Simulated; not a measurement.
# What other settings do to the phonons of KBr (Fm-3m)

Aim: a phonon run on KBr (Fm-3m) at the usual settings, then tests of other inputs against it.

Program: an electronic-structure code. Level of theory: DFT LDA, scalar-relativistic, plane waves, norm-conserving pseudopotentials. Results are calculated unless marked as measured.

## Step 1: Starting point

Symmetry: Fm-3m, No. 225, cubic system. Conventional cell: a = 6.370 Å, b = 6.370 Å, c = 6.370 Å, α = 90.00°, β = 90.00°, γ = 90.00°. K has 6 Br at 3.19 Å nearest. Nearest to Br lie 6 K at 3.19 Å. Farther neighbours and most contacts between anions are not listed.

## Step 2: Modes at Γ

The cell comes from relaxations at this level that are not shown. The zone centre comes first: it holds the modes that light can see, as far as symmetry allows. The response to a homogeneous field gives the Born charges and the dielectric tensor, and its change with displacement the Raman tensors.

Contents of input.yaml:

```yaml
crystal:
  lattice:
    - [0.0, 3.1851837912, 3.1851837912]
    - [3.1851837912, 0.0, 3.1851837912]
    - [3.1851837912, 3.1851837912, 0.0]
  atoms:
    - { symbol: K, position: [0.0, 0.0, 0.0] }
    - { symbol: Br, position: [0.5, 0.5, 0.5] }
kpoints:
  mp_grid: { grid: [8, 8, 8] }
hamiltonian:
  xc: lda
  pseudopotentials: { kind: nc }
scf:
  occupations: { method: fixed }
output:
  eigenvalues: true
phonons:
  method: dfpt
  dielectric: true
  rigid_motions: translations
  raman: true
```

On the command line:

```sh
dft run input.yaml --threads 4 --pin off --max-ram 10240MiB --backend cpu --events-out ev --progress --plain --runs-dir out
```

What it wrote:

```text
Engine: dft, aarch64-unknown-linux-gnu
Pseudopotentials: kind: nc
Pseudopotential: K, nc, valence charge 9, recommended cutoff 979.609905 eV (normal), K.nc.paw (PseudoDojo's, or run here from an input of PseudoDojo's: the run reads no file of this project's for it)
Pseudopotential: Br, nc, valence charge 7, recommended cutoff 598.650497 eV (normal), Br.nc.paw (PseudoDojo's, or run here from an input of PseudoDojo's: the run reads no file of this project's for it)
Functional definition: SPW92
  exchange = slater_x
  correlation = pw_c
Crystal: 2 atoms, lattice volume = 64.630 Å³
Basis set: ecut = 979.609905 eV, 4573 PW (Γ), exchange–correlation on 96×96×96 points (8 copies of the dense FFT grid, shifted against one another)
Bands: 12, of which v1, the nominal top of the filled ones, is band 8 counted from 1 (7 counted from 0)
Symmetry: 48 space group operations
k-points: 59 of 512 (irreducible under 8 space group operations, time reversal used)
Non-local potential: K, projectors of the file, l = 0: 2, l = 1: 2, l = 2: 2
Non-local potential: Br, projectors of the file, l = 0: 2, l = 1: 2, l = 2: 2
Initial density: superposition of atomic densities (chi_scale 0.1, normalization cell, long waves kept (reshape's long-wave potential 0.00 eV rms))
Initial wavefunctions: pseudopotential atomic-orbital guess
Functional: x = slater, c = lda
SCF iter   1: F=—  HF=-1247.905605 eV  |F-HF|=—  |Δ(HF+E_count)|=         —  Δρ=3.86e-2  dr2=1.57e0  ethr=3.10e-3  ⟨swp⟩=6.5  Hψ=4750  notcnv=0  defer=113
preconditioner: auto → none  [insulator: Δε(μ)=3.459 eV  Ē_g=14.762 eV  n_scr=14 (ndim 8)  ℏωp=17.3 eV  f_vac=0.000  ε∞_Penn≈2.4]
SCF iter   2: F=—  HF=-1247.208363 eV  |F-HF|=—  |Δ(HF+E_count)|=   6.97e-1  Δρ=8.54e-3  dr2=6.84e-2  ethr=3.10e-3  ⟨swp⟩=4.0  Hψ=2201  notcnv=0  defer=112
SCF iter   3: F=—  HF=-1247.189265 eV  |F-HF|=—  |Δ(HF+E_count)|=   1.91e-2  Δρ=3.77e-3  dr2=8.68e-3  ethr=4.28e-4  ⟨swp⟩=3.3  Hψ=1158  notcnv=0  defer=118
SCF iter   4: F=—  HF=-1247.187986 eV  |F-HF|=—  |Δ(HF+E_count)|=   1.28e-3  Δρ=9.93e-4  dr2=9.79e-4  ethr=5.43e-5  ⟨swp⟩=2.9  Hψ=918  notcnv=0  defer=117
SCF iter   5: F=—  HF=-1247.187878 eV  |F-HF|=—  |Δ(HF+E_count)|=   1.08e-4  Δρ=1.19e-4  dr2=1.17e-5  ethr=6.12e-6  ⟨swp⟩=3.9  Hψ=1310  notcnv=0  defer=116
SCF iter   6: F=—  HF=-1247.187879 eV  |F-HF|=—  |Δ(HF+E_count)|=   1.72e-6  Δρ=2.05e-5  dr2=3.63e-7  ethr=7.34e-8  ⟨swp⟩=2.6  Hψ=1185  notcnv=0  defer=116
SCF iter   7: F=—  HF=-1247.187838 eV  |F-HF|=—  |Δ(HF+E_count)|=   4.09e-5  Δρ=1.38e-6  dr2=6.17e-10  ethr=2.27e-9  ⟨swp⟩=2.2  Hψ=1182  notcnv=0  defer=110
SCF iter   8: F=-1247.187838 eV  HF=-1247.187838 eV  |F-HF|=5.21e-11  |Δ(HF+E_count)|=   1.47e-9  Δρ=3.02e-7  dr2=6.40e-11  ethr=1.00e-12  ⟨swp⟩=15.7  Hψ=7514  notcnv=0
SCF 1 converged in 8 iterations: F = -1247.187838 eV  dr2 = 6.40e-11
DFPT response loops at Γ: preconditioner auto → none (the input reference at scf.mixing.eps_inf says where Resta's filter doesn't serve); β = 0.50; Broyden in place of MSR1
── the response to a field inside a basis, on 8×8×8 k-points: an SCF that follows is theirs, and a resumed run solves both again ──
Bands: 9, of which v1, the nominal top of the filled ones, is band 8 counted from 1 (7 counted from 0)
k-points: 60 of 512 (irreducible under 12 space group operations)
Initial density: handed on by an earlier stage of this run
Initial wavefunctions: pseudopotential atomic-orbital guess (no wavefunctions were taken with the density)
Eigensolver: Dense (60 Hₖ)
SCF iter   1: F=—  HF=-1247.186505 eV  |F-HF|=—  |Δ(HF+E_count)|=         —  Δρ=4.98e-5  dr2=3.47e-7  ethr=1.00e-1
preconditioner: auto → none  [insulator: Δε(μ)=4.466 eV  Ē_g=13.067 eV  n_scr=14 (ndim 8)  ℏωp=17.3 eV  f_vac=0.030  ε∞_Penn≈2.7]
SCF iter   2: F=—  HF=-1247.186506 eV  |F-HF|=—  |Δ(HF+E_count)|=   4.63e-7  Δρ=2.46e-5  dr2=7.84e-8  ethr=2.17e-9
SCF iter   3: F=—  HF=-1247.186506 eV  |F-HF|=—  |Δ(HF+E_count)|=   1.68e-7  Δρ=3.72e-6  dr2=8.01e-9  ethr=4.90e-10
SCF iter   4: F=-1247.186506 eV  HF=-1247.186506 eV  |F-HF|=8.41e-12  |Δ(HF+E_count)|=  7.72e-10  Δρ=1.47e-7  dr2=6.50e-12  ethr=5.00e-11
SCF 1 converged in 4 iterations: F = -1247.186506 eV  dr2 = 6.50e-12
DFPT response loops at Γ: mixed as the last ones told, above
DFPT response loops at Γ: mixed as the last ones told, above
DFPT response loops at Γ: mixed as the last ones told, above
SCF converged after 8 iterations
Free energy (F): -1247.187838 eV
Harris-Foulkes:  -1247.187838 eV  (|F-HF|=5.21e-11)
Internal energy: -1247.187838 eV  (E = F + TS)
E sigma→0 (E₀):  -1247.187838 eV
Fermi energy:    1.612176 eV
--- Per-component energies (eV) ---
  E_band       = -123.161021
  E_kinetic    = 400.249023
  E_local      = -932.324124  (includes V_loc(G=0)·N_el)
  E_nonlocal   = 179.542252
  E_hartree    = 245.395621
  E_xc         = -311.227703
  E_vxc        = -261.419257  (∫ρ·V_xc dr)
  E_ewald      = -828.822908
  E_smearing   = -0.000000  (= −TS)
  E_closure    = 0.000000  (closes the sum)
  Σ components = -1247.187838   (vs F -1247.187838, Δ=0.00e0)
--- Band table (eV; the first three rows and the last of 59) ---
  k-point 0: bands = [... 4 lower, -9.3295, 1.6122, 1.6122, 1.6122, 5.9363, 8.9666, 8.9666, 8.9666]
  k-point 1: bands = [... 4 lower, -9.2835, 1.3208, 1.5394, 1.5394, 6.3913, 8.8625, 9.1738, 9.1738]
  k-point 2: bands = [... 4 lower, -9.1781, 0.7559, 1.3736, 1.3736, 7.3065, 8.9256, 9.7521, 9.7521]
  k-point 58: bands = [... 4 lower, -9.2197, 0.9061, 0.9061, 0.9202, 8.8123, 8.8123, 9.9901, 10.7736]
--- Phonons (Γ-DFPT): 2 representative perturbations + reference, on 59 of 512 k-points (Σ response iterations 7) ---
  k mesh reduced under 8 symmetry operations, with k and −k counted as one. Each operation leaves every solved perturbation unchanged. A smaller set is not considered because the run solves the response to a homogeneous field
  ASR residual: 7.328e-4 → 0.000e0 eV/Å²; symmetrization residual: 1.958e-6 eV/Å²
  ASR residual per site (eV/Å²): 7.33e-4 4.59e-4
  Γ frequencies (cm⁻¹): 0.00 0.00 0.00 130.00 130.00 130.00
  ε∞ (high-frequency dielectric tensor):
        2.760207    -0.000000    -0.000000
        0.000000     2.760207    -0.000000
        0.000000     0.000000     2.760207
  ε⁰ (static dielectric tensor: ions relaxed, cell fixed):
        4.845274    -0.000000    -0.000000
       -0.000000     4.845274     0.000000
       -0.000000     0.000000     4.845274
  ε⁰ − ε∞ (ionic part):
        2.085067    -0.000000    -0.000000
       -0.000000     2.085067     0.000000
       -0.000000     0.000000     2.085067
  softest optical mode at Γ: 130.00 cm⁻¹; the repairs (sum rule, projections) moved no ω² at Γ by more than (2.28 cm⁻¹)²
  Born effective charges Z* (e; rows j = field, columns β = displacement):
    site 0:
         1.10225   -0.00000    0.00000
        -0.00000    1.10225   -0.00000
        -0.00000   -0.00000    1.10225
    site 1:
        -1.10225    0.00000   -0.00000
         0.00000   -1.10225    0.00000
         0.00000    0.00000   -1.10225
  Z* charge neutrality: 7.966e-6 e pre-enforcement
  k-mesh period / interband length: 36.0 Å / 1.51 Å = 23.87 at k = (0.0000, 0.0000, 0.0000), direct gap 4.324 eV — 14 or more, which is no proof of convergence
  Raman tensors (in the event stream and the table raman_tensors.tsv): an entry may err by 2.6e-3 Å², one of the second-order susceptibility by 1.1e-20 pm/V (basis, points and sum rule); their sum over the sites missed zero by 4.659e-21 Å² ahead of its enforcement
  optical modes at Γ without the LO–TO term, one row a degenerate level:
      ω (cm⁻¹)  modes    IR ((D/Å)²/amu)  static Raman (Å⁴/amu)  depolarisation
        130.00      3             3.2031                 0.0000               —
  optical modes at Γ + LO–TO along q̂ = [1.0000, 0.0000, 0.0000]:
      ω (cm⁻¹)  modes    IR ((D/Å)²/amu)  static Raman (Å⁴/amu)  depolarisation
        130.00      2             2.1354                 0.0000               —
        172.23      1             1.0677                 0.0000               —
  optical modes at Γ + LO–TO along q̂ = [0.0000, 1.0000, 0.0000]:
      ω (cm⁻¹)  modes    IR ((D/Å)²/amu)  static Raman (Å⁴/amu)  depolarisation
        130.00      2             2.1354                 0.0000               —
        172.23      1             1.0677                 0.0000               —
  optical modes at Γ + LO–TO along q̂ = [0.0000, 0.0000, 1.0000]:
      ω (cm⁻¹)  modes    IR ((D/Å)²/amu)  static Raman (Å⁴/amu)  depolarisation
        130.00      2             2.1354                 0.0000               —
        172.23      1             1.0677                 0.0000               —
```

The job ended after 73 s (4 threads of Arm Neoverse V2, shared host; peak memory 1.2 GiB).

Numbers from this step:

| Item | Value |
| --- | --- |
| gap on the k-mesh | 4.324 eV |
| volume per atom | 32.31 Å³ |
| sum-rule residual before enforcement | 7.33e-4 eV/Å² |
| miss of the charge sum rule | 7.97e-6 e |
| point group | m-3m |
| highest optical mode at the zone centre (no LO-TO term) | 130 cm⁻¹ |
| lowest optical zone-centre mode | 130 cm⁻¹ |
| mean high-frequency dielectric constant | 2.760 |
| largest Born charge (third of the trace) | 1.102 e |
| mean static dielectric constant | 4.845 |
| top of the zone-centre spectrum with the field | 172.2 cm⁻¹ |

Without the LO-TO term. Patterns of degenerate modes are one choice out of their space. The modes at Γ (shares of kinetic energy by element, %):

```tsv
mode	frequency (cm⁻¹)	symmetry	K %	Br %
1	0.0	acoustic	33	67
2	0.0	acoustic	33	67
3	0.0	acoustic	33	67
4	130.0	T1u	67	33
5	130.0	T1u	67	33
6	130.0	T1u	67	33
```

Displacements in mode 4 (130.0 cm⁻¹), the largest set to 1:
```
K1   0.00  0.00  1.00
Br2  0.00  0.00 -0.49
```

Before it was imposed, the acoustic sum rule was missed by 7.3e-4 eV/Å² and the charge sum rule by 8.0e-6 e. Small misses are needed for a sound result but don't prove that mesh and cutoff are converged. The lowest optical mode is real, 130 cm⁻¹.

## Step 3: The dispersion

Stability and thermal properties need the whole zone. Linear response on a 4×4×4 q mesh gives force constants as far as a supercell of that size would, and the tensors from the zone-centre run are typed in so that the long-range dipole term is interpolated apart.

input.yaml, the sections that differ from step 2:

```yaml
phonons:
  method: dfpt
  qmesh: [4, 4, 4]
  temperatures: { t_max: 1000, t_step: 50 }
  qpath:
    path:
      - [[0.0, 0.0, 0.0], [0.5, 0.0, 0.5], [0.625, 0.25, 0.625]]
      - [[0.375, 0.375, 0.75], [0.0, 0.0, 0.0], [0.5, 0.5, 0.5], [0.5, 0.25, 0.75], [0.5, 0.0, 0.5]]
    npoints: 10
  non_analytic_term:
    high_frequency_dielectric_tensor: [[2.7602, 0.0, 0.0], [0.0, 2.7602, 0.0], [0.0, 0.0, 2.7602]]
    born_effective_charges:
      - { species: K, tensor: [[1.1022, 0.0, 0.0], [0.0, 1.1022, 0.0], [0.0, 0.0, 1.1022]] }
      - { species: Br, tensor: [[-1.1022, 0.0, 0.0], [0.0, -1.1022, 0.0], [0.0, 0.0, -1.1022]] }
    source: "zone-centre run at this cell"
# crystal, kpoints, hamiltonian, scf, output: as in step 2
```

What it wrote:

```text
[...]
Crystal: 2 atoms, lattice volume = 64.630 Å³
Basis set: ecut = 979.609905 eV, 4573 PW (Γ), exchange–correlation on 96×96×96 points (8 copies of the dense FFT grid, shifted against one another)
Bands: 12, of which v1, the nominal top of the filled ones, is band 8 counted from 1 (7 counted from 0)
Symmetry: 48 space group operations
k-points: 29 of 512
[...]
SCF iter   1: F=—  HF=-1247.905689 eV  |F-HF|=—  |Δ(HF+E_count)|=         —  Δρ=3.86e-2  dr2=1.57e0  ethr=3.10e-3  ⟨swp⟩=6.6  Hψ=2336  notcnv=0  defer=54
[...]
SCF iter   9: F=-1247.187838 eV  HF=-1247.187838 eV  |F-HF|=2.27e-13  |Δ(HF+E_count)|=  3.66e-11  Δρ=2.83e-8  dr2=4.05e-13  ethr=1.00e-12  ⟨swp⟩=11.2  Hψ=3307  notcnv=0
SCF 1 converged in 9 iterations: F = -1247.187838 eV  dr2 = 4.05e-13
NSCF: frozen V_eff on 29 k-points
[...]
DFPT response loops at q = (0, 0, 0) (fractional): preconditioner auto → none (the input reference at scf.mixing.eps_inf says where Resta's filter doesn't serve); β = 0.50; Broyden in place of MSR1
[...]
SCF converged after 9 iterations
Free energy (F): -1247.187838 eV
[...]
Internal energy: -1247.187838 eV  (E = F + TS)
E sigma→0 (E₀):  -1247.187838 eV
Fermi energy:    1.612182 eV
[...]
--- Band table (eV; the first three rows and the last of 29) ---
  k-point 0: bands = [... 4 lower, -9.3295, 1.6122, 1.6122, 1.6122, 5.9363, 8.9666, 8.9666, 8.9666]
  k-point 1: bands = [... 4 lower, -9.2835, 1.3208, 1.5395, 1.5395, 6.3913, 8.8625, 9.1738, 9.1738]
  k-point 2: bands = [... 4 lower, -9.1781, 0.7559, 1.3737, 1.3737, 7.3065, 8.9256, 9.7521, 9.7521]
  k-point 28: bands = [... 4 lower, -9.2197, 0.9061, 0.9061, 0.9202, 8.8123, 8.8123, 9.9901, 10.7736]
--- Phonons (Γ-DFPT): 2 representative perturbations + reference (Σ response iterations 6) ---
  ASR residual: 1.117e-4 → 0.000e0 eV/Å²; symmetrization residual: 1.191e-6 eV/Å²
  ASR residual per site (eV/Å²): 1.12e-4 3.54e-5
  Γ frequencies (cm⁻¹): 0.00 0.00 0.00 130.00 130.00 130.00
--- Phonons (arbitrary-q DFPT): 8 irreducible q on the 4×4×4 mesh ---
  q = [0.0000, 0.0000, 0.0000] (star 1, of the zone-centre solve; hermiticity 1.46e-6, symmetrization 4.12e-14): -0.00 -0.00 0.00 130.00 130.00 130.00
  q = [0.0000, 0.0000, 0.2500] (star 8, 2 solved perturbations on 288 of 512 k-point pairs; hermiticity 2.77e-6, symmetrization 2.57e-13, the responses' own estimated error 7.2e-5 eV/Å²): 50.31 50.31 63.70 123.15 123.15 165.58
[...]
q = [0.0000, 0.2500, 0.2500] (star 6, 4 solved perturbations in 528 linear systems a pass and spin channel, the states on 164 of 512 k-point pairs; hermiticity 2.55e-6, symmetrization 2.47e-13, the responses' own estimated error 7.5e-5 eV/Å²): 29.06 29.06 88.47 132.40 132.40 141.43
[...]
sum rule: each row above includes the acoustic sum rule's correction from the zone centre's row sums; it moved no ω² by more than (0.88 cm⁻¹)²
  mesh force constants: q→R imaginary residual 5.45e-18; ASR residual 1.117e-4 → 0.000e0 eV/Å²; symmetrization residual 8.882e-16 eV/Å²
  interpolated dispersion: 63 rows × 6 modes
  density of states and harmonic sums: on the 20×20×20 q-mesh, interpolated from the force constants of a 4×4×4 supercell (with the dipole–dipole term of supplied tensors)
  largest difference from the sums on the solved wave vectors: F 1.43e-2 eV, S 1.83e-5 and C_V 4.00e-6 eV/K
  zero-point energy: 0.036782 eV/cell   skipped modes (ω ≤ 0): 3   left out of the sums: 6.25e-5 of the cell's modes: C_V's classical limit lies that fraction below 3 k_B per atom; for a crystal, a wire or a layer, F and S can be off by more, and a phonons.interpolated_qmesh denser along its periods is the remedy for the sampling
```

Elapsed: 2.1 min, on 4 threads; peak memory 2.4 GiB.

Numbers from this step:

* sum-rule residual before enforcement: 1.12e-4 eV/Å²
* lowest frequency on the path: 0 cm⁻¹
* highest frequency on the path or at a solved wavevector: 172.2 cm⁻¹
* mean frequency: 98.9 cm⁻¹
* Debye temperature (second moment): 196 K
* logarithmic mean frequency: 90.5 cm⁻¹
* lowest mode on the q mesh (acoustic modes at Γ apart): 29.06 cm⁻¹
* zero-point energy per atom: 18.39 meV
* heat capacity at 300 K: 24.42 J/(mol atoms K)
* vibrational entropy at 300 K: 46.02 J/(mol atoms K)
* edges of the widest gap between branches, on path and mesh: 97.3, 110.2 cm⁻¹

Frequencies (cm⁻¹) solved at each irreducible wavevector; negative means imaginary. Frequencies by wavevector, by row:

```tsv
q in reciprocal lattice units	star	mode 1	mode 2	mode 3	mode 4	mode 5	mode 6
0 0 0	1	0	0	0	130	130	130
0 0 0.25	8	50.3	50.3	63.7	123.2	123.2	165.6
0 0 -0.5	4	79.3	79.3	97.3	110.3	110.3	154.7
0 0.25 0.25	6	29.1	29.1	88.5	132.4	132.4	141.4
0 0.25 -0.5	24	57.8	70.1	78.1	125.5	128.6	143.5
0 0.25 -0.25	12	47.1	79.2	91.8	110.2	135.3	143.6
0 -0.5 -0.5	3	39.5	39.5	69.9	134.7	134.7	141.6
0.25 -0.5 -0.25	6	58.2	58.2	84.6	121.4	138.2	138.2
```

Symmetry leaves 8 wavevectors to solve. The lowest mode among them, the acoustic zeros apart, lies at q = (0, 0.25, 0.25) and is real, 29.1 cm⁻¹.

## Step 4: Test: Anderson mixing at beta 1.5

The change under test: Anderson mixing at beta 1.5. Strong mixing can keep the SCF from settling. Against the base run the input also has no typed dielectric and Born tensors, no q mesh and a cap on SCF iterations.

input.yaml, the sections that differ from step 3:

```yaml
scf:
  occupations: { method: fixed }
  max_iter: 60
  mixing: { algorithm: anderson, beta: 1.5, ndim: 1, preconditioner: none }
phonons:
  method: dfpt
# crystal, kpoints, hamiltonian, output: as in step 3
```

What it wrote:

```text
Error: invalid value for `scf.mixing.beta`: must be finite and in (0, 1]; got 1.5
```

Run time: 0.02 s. Hardware: 4 threads; peak memory 0.032 GiB.

The program refused the input before any cycle.

The program's message: “Error: invalid value for `scf.mixing.beta`: must be finite and in (0, 1]; got 1.5”

The fault put into the input: mixing far too strong.

(Part 1 of 2 ends here.)

[Logs are printed without paths, hosts, clocks, repeated set-up lines and the standing remarks that a program may print on its own settings, such as how far it seeks lower states.]

[Hosts, paths, dates, database ids (printed as entryN), source tags and the programs' standing remarks are cut or masked in the printed files.]
